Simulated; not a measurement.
# How well the gap of CaH2O2 (Portlandite) can be computed, part 2 of 3

Aim: a best estimate of the quasiparticle gap of CaH2O2 (Portlandite), with each correction and its cost laid out.

Density functionals, hybrids, G0W0, plane waves, PAW. Known limits of the many-body steps: not at the basis limit; coarse k mesh.

So far. Step 5 (PBE0): The gap stands +2.63 eV against PBEsol. Step 6 (Dielectric tensor): One over ε∞ averages 0.37, above the quarter of exact exchange in PBE0, which should therefore fall short.

In doubt: masses and optical values from hybrid runs of this build are listed as unsure (step 11), which bears on the screening that GW takes from such a start.

### 7. G0W0, 6×6×4 mesh, 57 empty bands, screening to 60 eV

Now the one-shot GW correction: screening in the RPA, then the self-energy of the levels asked for.

This step: G0W0 on PBEsol, plane waves, PAW.

File input.yaml:

```yaml
crystal:
  lattice:
    - [3.589, 0.0, 0.0]
    - [-1.7945, 3.1081651742, 0.0]
    - [0.0, 0.0, 4.911]
  atoms:
    - { symbol: Ca, position: [0.0, 0.0, 0.0] }
    - { symbol: H, position: [0.3333333333, 0.6666666667, 0.5697504016] }
    - { symbol: H, position: [0.6666666667, 0.3333333333, 0.4302495984] }
    - { symbol: O, position: [0.3333333333, 0.6666666667, 0.7682643583] }
    - { symbol: O, position: [0.6666666667, 0.3333333333, 0.2317356417] }
kpoints:
  mp_grid: { grid: [6, 6, 4] }
hamiltonian:
  xc: pbesol
scf:
  occupations: { method: fixed }
gw:
  n_empty_bands: 57
  ecut_chi: 60
  qp_bands: [v2, c2]
  qp_kpoints: band_edges
  screening: { model: contour_deformation }
```

On the command line:

```console
> dft run input.yaml --threads 3 --pin off --max-ram 92160MiB --backend cuda --events-out ev --progress --plain --runs-dir out --devices 1 --max-vram 13GiB
```

Numbers of over 12 decimals in the logs are rounded to 6 here.

Output:

```text
GPUs: using 1 of 1 available (devices: 1).
[...]
GPU FFT provider: cuFFT
GPU libraries: cuBLAS 13.8.2, cuFFT 12.4.0, cuSOLVER 12.3.4
Crystal: 5 atoms, lattice volume = 54.783 Å³
Basis set: ecut = 420 eV, 1055 PW (Γ)
Bands: 17, of which v1, the nominal top of the filled ones, is band 12 counted from 1 (11 counted from 0)
Symmetry: 12 space group operations
[...]
k-points: 24 of 144
[...]
2    11      2.5929   -25.8983     4.7248   -19.9007  0.7770     1.2967     1.3202  root
[...]
22    11      1.6215   -24.2683     4.6134   -18.2646  0.7733     0.1990     0.2312  root
    22    12      2.3638   -25.5060     4.7017   -19.4765  0.7768     1.0095     1.0360  root
    22    13     10.0368    -6.5703    -4.0930   -12.8303  0.8313    12.2692    12.2038  root
    22    14     10.1842    -7.9052    -4.0379   -14.1874  0.8276    12.4963    12.4284  root
[key lines of the parts left out:]
SCF converged after 7 iterations
Free energy (F): -2951.254972 eV
Fermi energy:    2.783506 eV
```

It took 18 s on 1 × NVIDIA H100 80GB HBM3 (shared by 6 runs) with 3 threads of AMD EPYC 7R13 (Zen 3), shared host; peak memory 1 GiB.

Numbers from this step:

```
bands summed                                 : 69
RPA ε∞ on this mesh (eigenvalues)            : 2.492, 2.704, 2.704
plane waves in the screening matrix          : 55
G0W0 gap on the mesh                         : 6.343 eV
k of the valence top                         : 0, 0, 0
k of the conduction bottom                   : 0, 0, 0
starting gap on the mesh                     : 4.027 eV
least direct G0W0 gap on the computed points : 6.343 eV
```

The gap on the mesh goes from 4.03 eV to 6.34 eV, a correction of +2.32 eV. Between the two edge states, bare exchange in place of the xc potential would open the gap by 10.32 eV, and correlation takes back 8.00 eV.

### 8. G0W0, 6×6×4 mesh, 163 empty bands, screening to 120 eV

Bands and screening cutoff are moved together, since each hides the error of the other.

Changes to input.yaml since step 7:

```diff
@@ -18,4 +18,4 @@
 gw:
-  n_empty_bands: 57
-  ecut_chi: 60
+  n_empty_bands: 163
+  ecut_chi: 120
   qp_bands: [v2, c2]
```

Output:

```text
GPUs: using 1 of 1 available (devices: 1).
[...]
GPU FFT provider: cuFFT
GPU libraries: cuBLAS 13.8.2, cuFFT 12.4.0, cuSOLVER 12.3.4
Crystal: 5 atoms, lattice volume = 54.783 Å³
Basis set: ecut = 420 eV, 1055 PW (Γ)
Bands: 17, of which v1, the nominal top of the filled ones, is band 12 counted from 1 (11 counted from 0)
Symmetry: 12 space group operations
[...]
k-points: 24 of 144
[...]
1    14     10.1415    -6.5831    -4.5638   -13.2978  0.8311    12.3531    12.2924  root
[...]
22    11      1.6215   -24.2683     4.3960   -18.2646  0.7671    -0.0304     0.0137  root
    22    12      2.3638   -25.5060     4.4684   -19.4765  0.7697     0.7652     0.8027  root
    22    13     10.0368    -6.5703    -4.2952   -12.8303  0.8300    12.0524    12.0016  root
    22    14     10.1842    -7.9052    -4.2652   -14.1874  0.8249    12.2529    12.2011  root
[key lines of the parts left out:]
SCF converged after 7 iterations
Free energy (F): -2951.254972 eV
Fermi energy:    2.783506 eV
```

The job ended after 37 s (1 × NVIDIA H100 80GB HBM3 (shared by 6 runs) with 3 threads; peak memory 1.2 GiB).

This step gave:

| Property | Result |
| --- | --- |
| bands summed | 175 |
| RPA ε∞ on this mesh (eigenvalues) | 2.467, 2.665, 2.665 |
| plane waves in the screening matrix | 183 |
| G0W0 gap on the mesh | 6.525 eV |
| k of the valence top | 0, 0, 0 |
| k of the conduction bottom | 0, 0, 0 |
| starting gap on the mesh | 4.027 eV |
| least direct G0W0 gap on the computed points | 6.525 eV |

Against the run with 6×6×4 mesh, 57 empty bands, screening to 60 eV, the gap moves by +0.18 eV.

### 9. G0W0, 6×6×4 mesh, 351 empty bands, screening to 200 eV

Changes to input.yaml since step 8:

```diff
@@ -18,4 +18,4 @@
 gw:
-  n_empty_bands: 163
-  ecut_chi: 120
+  n_empty_bands: 351
+  ecut_chi: 200.0
   qp_bands: [v2, c2]
```

Output:

```text
GPUs: using 1 of 1 available (devices: 1).
[...]
GPU FFT provider: cuFFT
GPU libraries: cuBLAS 13.8.2, cuFFT 12.4.0, cuSOLVER 12.3.4
Crystal: 5 atoms, lattice volume = 54.783 Å³
Basis set: ecut = 420 eV, 1055 PW (Γ)
Bands: 17, of which v1, the nominal top of the filled ones, is band 12 counted from 1 (11 counted from 0)
Symmetry: 12 space group operations
[...]
k-points: 24 of 144
[...]
GPU buffer pool allocated for 20736 grid points (all kernels)
[...]
SCF iter   1: F=—  HF=-2951.267982 eV  |F-HF|=—  |Δ(HF+E_count)|=         —  Δρ=1.08e-2  dr2=5.16e-2  ethr=1.77e-3  ⟨swp⟩=4.5  Hψ=2042  notcnv=0  defer=51
[...]
SCF iter   7: F=-2951.254972 eV  HF=-2951.254972 eV  |F-HF|=6.81e-9  |Δ(HF+E_count)|=   2.23e-7  Δρ=3.55e-6  dr2=4.00e-9  ethr=4.17e-10  ⟨swp⟩=9.5  Hψ=2398  notcnv=0
SCF 1 converged in 7 iterations: F = -2951.254972 eV  dr2 = 4.00e-9
[...]
G₀W₀ screening: q 1/24
[... further progress lines ...]
SCF converged after 7 iterations
Free energy (F): -2951.254972 eV
[...]
Internal energy: -2951.254972 eV  (E = F + TS)
E sigma→0 (E₀):  -2951.254972 eV
Fermi energy:    2.783506 eV
[...]
--- Band table (eV; the first three rows and the last of 24) ---
  k-point 0: bands = [... 8 lower, 1.6393, 1.6393, 2.7835, 2.7835, 6.8109, 10.3419, 10.7349, 10.7349, ... 1 higher]
  k-point 1: bands = [... 8 lower, 1.7048, 1.7048, 2.6948, 2.6948, 7.4546, 10.1415, 10.6532, 10.6532, ... 1 higher]
  k-point 2: bands = [... 8 lower, 1.7840, 1.7840, 2.5929, 2.5929, 8.3416, 9.9333, 10.5746, 10.5746, ... 1 higher]
  k-point 23: bands = [... 8 lower, 1.6988, 1.6988, 1.7462, 1.9544, 10.6821, 10.6821, 10.9978, 11.6981, ... 1 higher]
[...]
0    11      2.7835   -26.1358     4.2144   -20.2274  0.7668     1.0476     1.0896  root
     0    12      2.7835   -26.1358     4.2144   -20.2274  0.7668     1.0476     1.0896  root
     0    13      6.8109    -6.1677    -3.4315   -10.5755  0.8497     7.7945     7.7873  root
     0    14     10.3419    -7.7846    -4.9436   -15.0079  0.8215    12.6952    12.6214  root
     1    11      2.6948   -26.0197     4.2356   -20.0736  0.7663     0.9406     0.9843  root
     1    12      2.6948   -26.0197     4.2356   -20.0736  0.7663     0.9406     0.9843  root
     1    13      7.4546    -6.5493    -3.4926   -11.0696  0.8445     8.4911     8.4824  root
     1    14     10.1415    -6.5831    -4.6697   -13.2978  0.8302    12.2402    12.1865  root
     2    11      2.5929   -25.8983     4.2653   -19.9007  0.7655     0.8147     0.8606  root
     2    12      2.5929   -25.8983     4.2653   -19.9007  0.7655     0.8147     0.8606  root
     2    13      8.3416    -6.7823    -3.6201   -11.5083  0.8365     9.4592     9.4475  root
     2    14      9.9333    -6.0116    -4.4891   -12.3861  0.8354    11.8615    11.8187  root
     3    11      2.1915   -24.5800     4.0798   -18.7726  0.7676     0.4162     0.4640  root
     3    12      2.6592   -25.9271     4.2142   -20.0104  0.7665     0.9134     0.9568  root
     3    13      7.5725    -7.3246    -3.3662   -11.7317  0.8403     8.6223     8.6135  root
     3    14      9.8219    -6.7645    -4.4100   -13.0797  0.8340    11.7688    11.7271  root
     4    11      2.3265   -25.1581     4.1548   -19.2716  0.7669     0.5478     0.5949  root
     4    12      2.4777   -25.6379     4.2392   -19.6648  0.7657     0.6972     0.7439  root
     4    13      8.0226    -7.1213    -3.4909   -11.7035  0.8384     9.1245     9.1140  root
     4    14      9.7304    -6.5137    -4.4931   -12.9694  0.8351    11.7380    11.6931  root
     5    11      2.3000   -25.3942     4.2344   -19.4068  0.7655     0.4980     0.5470  root
     5    12      2.5153   -25.7637     4.2545   -19.7731  0.7656     0.7326     0.7792  root
     5    13      8.5179    -6.7063    -3.6907   -11.5916  0.8369     9.7264     9.7125  root
     5    14     10.1016    -6.8195    -4.7543   -13.7319  0.8298    12.3200    12.2596  root
[...]
21    11      1.5407   -24.0144     4.1982   -18.0078  0.7638    -0.3262    -0.2676  root
    21    12      2.5782   -25.9301     4.2563   -19.9291  0.7664     0.7868     0.8334  root
    21    13      9.5701    -6.3770    -4.2247   -12.3518  0.8332    11.3564    11.3201  root
    21    14      9.8568    -7.8251    -4.2059   -13.8082  0.8265    11.6703    11.6340  root
    22    11      1.6215   -24.2683     4.2087   -18.2646  0.7637    -0.2304    -0.1736  root
    22    12      2.3638   -25.5060     4.2575   -19.4765  0.7659     0.5417     0.5917  root
    22    13     10.0368    -6.5703    -4.3984   -12.8303  0.8292    11.9430    11.8984  root
    22    14     10.1842    -7.9052    -4.3911   -14.1874  0.8236    12.1196    12.0753  root
```

It took 59 s on 1 × NVIDIA H100 80GB HBM3 (shared by 6 runs) with 3 threads; peak memory 1.7 GiB.

This step gave:

* bands summed: 363
* RPA ε∞ on this mesh (eigenvalues): 2.458, 2.661, 2.661
* plane waves in the screening matrix: 329
* q-points in the mesh: 144
* G0W0 gap on the mesh: 6.698 eV
* k of the valence top: 0, 0, 0
* k of the conduction bottom: 0, 0, 0
* starting gap on the mesh: 4.027 eV
* Z at the valence top: 0.7668
* Z at the conduction bottom: 0.8497
* least direct G0W0 gap on the computed points: 6.698 eV

Against the run with 6×6×4 mesh, 163 empty bands, screening to 120 eV, the gap moves by +0.17 eV.

Limits: finite bands, cutoff and mesh. v1 is the top filled band, c1 the lowest empty one. The levels before and after the correction (eV, zero at the valence-band top of each column):

```csv
,conduction bottom,valence top
Kohn-Sham,4.03,0.00
G0W0,6.70,0.00
```

```csv
,level,occupation,energy (eV)
Kohn-Sham,Γ v2-v1,2,0.000
Kohn-Sham,Γ c1,0,4.027
Kohn-Sham,Γ c2,0,7.558
G0W0,Γ v2-v1,2,0.000
G0W0,Γ c1,0,6.698
G0W0,Γ c2,0,11.532
```

How the two edges are built up, in eV (the quasiparticle level is the starting level plus Σx plus Σc less Vxc):

```csv
run,edge,start,Σx,Σc,Vxc,Z,QP
69 bands,valence top,2.78,-26.14,4.69,-20.23,0.78,1.57
69 bands,conduction bottom,6.81,-6.17,-3.31,-10.58,0.85,7.91
175 bands,valence top,2.78,-26.14,4.44,-20.23,0.77,1.32
175 bands,conduction bottom,6.81,-6.17,-3.37,-10.58,0.85,7.84
363 bands,valence top,2.78,-26.14,4.21,-20.23,0.77,1.09
363 bands,conduction bottom,6.81,-6.17,-3.43,-10.58,0.85,7.79
```

### 10. G0W0@PBEsol, 6×6×2 mesh, 163 empty bands, screening to 120 eV

Only the mesh changes. It samples the long-range screening, which converges on its own terms. Bands and cutoff differ from the step before, so it is read against an earlier run that matches them.

Changes to input.yaml since step 9:

```diff
@@ -12,3 +12,3 @@
 kpoints:
-  mp_grid: { grid: [6, 6, 4] }
+  mp_grid: { grid: [6, 6, 2] }
 hamiltonian:
@@ -18,4 +18,4 @@
 gw:
-  n_empty_bands: 351
-  ecut_chi: 200.0
+  n_empty_bands: 163
+  ecut_chi: 120
   qp_bands: [v2, c2]
```

Output:

```text
GPUs: using 1 of 1 available (devices: 1).
[...]
GPU FFT provider: cuFFT
GPU libraries: cuBLAS 13.8.2, cuFFT 12.4.0, cuSOLVER 12.3.4
Crystal: 5 atoms, lattice volume = 54.783 Å³
Basis set: ecut = 420 eV, 1055 PW (Γ)
Bands: 17, of which v1, the nominal top of the filled ones, is band 12 counted from 1 (11 counted from 0)
Symmetry: 12 space group operations
[...]
k-points: 14 of 72
[...]
1    14      9.9332    -6.0018    -4.4108   -12.3860  0.8358    11.9541    11.9066  root
[...]
12    11      1.5405   -24.0189     4.3869   -18.0079  0.7667    -0.1301    -0.0836  root
    12    12      2.5779   -25.9296     4.4790   -19.9291  0.7700     1.0220     1.0564  root
    12    13      9.5700    -6.3717    -4.1396   -12.3518  0.8332    11.4526    11.4106  root
    12    14      9.8566    -7.8213    -4.0936   -13.8083  0.8273    11.7931    11.7500  root
[key lines of the parts left out:]
SCF converged after 7 iterations
Free energy (F): -2951.255661 eV
Fermi energy:    2.783227 eV
```

Run time: 16 s. Hardware: 1 × NVIDIA H100 80GB HBM3 (shared by 6 runs) with 3 threads; peak memory 1.1 GiB; 25 s of CPU time.

Numbers from this step:

| Property | Result |
| --- | --- |
| bands summed | 175 |
| RPA ε∞ on this mesh (eigenvalues) | 2.457, 2.673, 2.673 |
| plane waves in the screening matrix | 183 |
| G0W0 gap on the mesh | 6.513 eV |
| k of the valence top | 0, 0, 0 |
| k of the conduction bottom | 0, 0, 0 |
| starting gap on the mesh | 4.028 eV |
| least direct G0W0 gap on the computed points | 6.513 eV |

Against the run with 6×6×4 mesh, 163 empty bands, screening to 120 eV, the gap moves by −0.012 eV.

### 11. G0W0@HSE06, 6×6×4 mesh, 163 empty bands, screening to 120 eV

One-shot GW remembers its start. Another functional's orbitals and levels show by how much.

This step: G0W0 on HSE06, plane waves, PAW.

Changes to input.yaml since step 10:

```diff
@@ -12,5 +12,5 @@
 kpoints:
-  mp_grid: { grid: [6, 6, 2] }
+  mp_grid: { grid: [6, 6, 4] }
 hamiltonian:
-  xc: pbesol
+  xc: hse06
 scf:
```

Output:

```text
GPUs: using 1 of 1 available (devices: 1).
[...]
GPU FFT provider: cuFFT
GPU libraries: cuBLAS 13.8.2, cuFFT 12.4.0, cuSOLVER 12.3.4
Crystal: 5 atoms, lattice volume = 54.783 Å³
Basis set: ecut = 420 eV, 1055 PW (Γ)
Bands: 17, of which v1, the nominal top of the filled ones, is band 12 counted from 1 (11 counted from 0)
Symmetry: 12 space group operations
[...]
k-points: 24 of 144
[...]
1    13      8.2155    -6.0514    -3.1106    -9.9934  0.8767     9.0505     9.0469  root
     1    14     11.1293    -5.7884    -3.8063   -11.0955  0.8696    12.6458    12.6302  root
[...]
22    11      0.4516   -24.6580     3.7840   -19.9372  0.8103    -0.4937    -0.4852  root
    22    12      1.1872   -25.7034     3.8415   -21.0041  0.8116     0.3228     0.3294  root
    22    13     10.9768    -5.9138    -3.6055   -10.9061  0.8680    12.3771    12.3635  root
    22    14     11.1623    -7.2862    -3.6544   -12.4513  0.8623    12.6887    12.6729  root
[key lines of the parts left out:]
Free energy (F): -2988.479013 eV
Fermi energy:    1.627068 eV
```

It took 55 s on 1 × NVIDIA H100 80GB HBM3 (shared by 6 runs) with 3 threads; peak memory 1.5 GiB.

Numbers from this step:

```yaml
bands_summed: 175
rpa_eps_infinity_on_this_mesh_eigenvalues: 2.138, 2.219, 2.219
plane_waves_in_the_screening_matrix: 183
g0w0_gap_on_the_mesh: 7.459 eV
k_of_the_valence_top: 0, 0, 0
k_of_the_conduction_bottom: 0, 0, 0
starting_gap_on_the_mesh: 5.922 eV
least_direct_g0w0_gap_on_the_computed_points: 7.459 eV
```

Against the run with 6×6×4 mesh, 163 empty bands, screening to 120 eV on PBEsol, the gap moves by +0.93 eV, while the start moved by +1.89 eV.

### 12. G0W0@PBEsol, 6×6×4 mesh, 163 empty bands, screening to 120 eV, plasmon pole

A plasmon pole stands in for the full frequency dependence of the screening; this run shows what that costs in accuracy.

This step: G0W0 on PBEsol, plane waves, PAW.

Changes to input.yaml since step 11:

```diff
@@ -14,3 +14,3 @@
 hamiltonian:
-  xc: hse06
+  xc: pbesol
 scf:
@@ -22,2 +22,2 @@
   qp_kpoints: band_edges
-  screening: { model: contour_deformation }
+  screening: { model: godby_needs }
```

Output:

```text
GPUs: using 1 of 1 available (devices: 1).
[...]
GPU FFT provider: cuFFT
GPU libraries: cuBLAS 13.8.2, cuFFT 12.4.0, cuSOLVER 12.3.4
Crystal: 5 atoms, lattice volume = 54.783 Å³
Basis set: ecut = 420 eV, 1055 PW (Γ)
Bands: 17, of which v1, the nominal top of the filled ones, is band 12 counted from 1 (11 counted from 0)
Symmetry: 12 space group operations
[...]
k-points: 24 of 144
[...]
1    14     10.1415    -6.5831    -4.4570   -13.2978  0.8522    12.4272    12.3991  root
[...]
22    11      1.6215   -24.2683     4.3471   -18.2646  0.7963    -0.0547    -0.0350  root
    22    12      2.3638   -25.5060     4.4551   -19.4765  0.7948     0.7718     0.7894  root
    22    13     10.0368    -6.5703    -4.1969   -12.8303  0.8516    12.1244    12.0999  root
    22    14     10.1842    -7.9052    -4.1682   -14.1874  0.8452    12.3216    12.2982  root
[key lines of the parts left out:]
SCF converged after 7 iterations
Free energy (F): -2951.254972 eV
Fermi energy:    2.783506 eV
```

The job ended after 33 s (1 × NVIDIA H100 80GB HBM3 (shared by 6 runs) with 3 threads; peak memory 1.4 GiB).

Numbers from this step:

| Item | Value |
| --- | --- |
| bands summed | 175 |
| plasmon-pole fit frequency | 24.58 eV |
| RPA ε∞ on this mesh (eigenvalues) | 2.467, 2.665, 2.665 |
| plane waves in the screening matrix | 183 |
| G0W0 gap on the mesh | 6.528 eV |
| k of the valence top | 0, 0, 0 |
| k of the conduction bottom | 0, 0, 0 |
| starting gap on the mesh | 4.027 eV |
| least direct G0W0 gap on the computed points | 6.528 eV |

Against the run with 6×6×4 mesh, 163 empty bands, screening to 120 eV, the gap moves by +0.003 eV.

(Part 2 of 3 ends here.)

[Paths, hosts, dates, memory and timing lines, banners, echoed tables and standing remarks are left out of the program output.]

[Logs are printed without paths, hosts, clocks, repeated set-up lines and the standing remarks that a program may print on its own settings, such as how far it seeks lower states.]

[Runs of the session that timed out or met a known fault of the program may be left out.]

[Cells called generated may have been cut or substituted from an entry of the Crystallography Open Database or the Materials Project.]

[Hosts, paths, dates, database ids (printed as entryN), source tags and the programs' standing remarks are cut or masked in the printed files.]
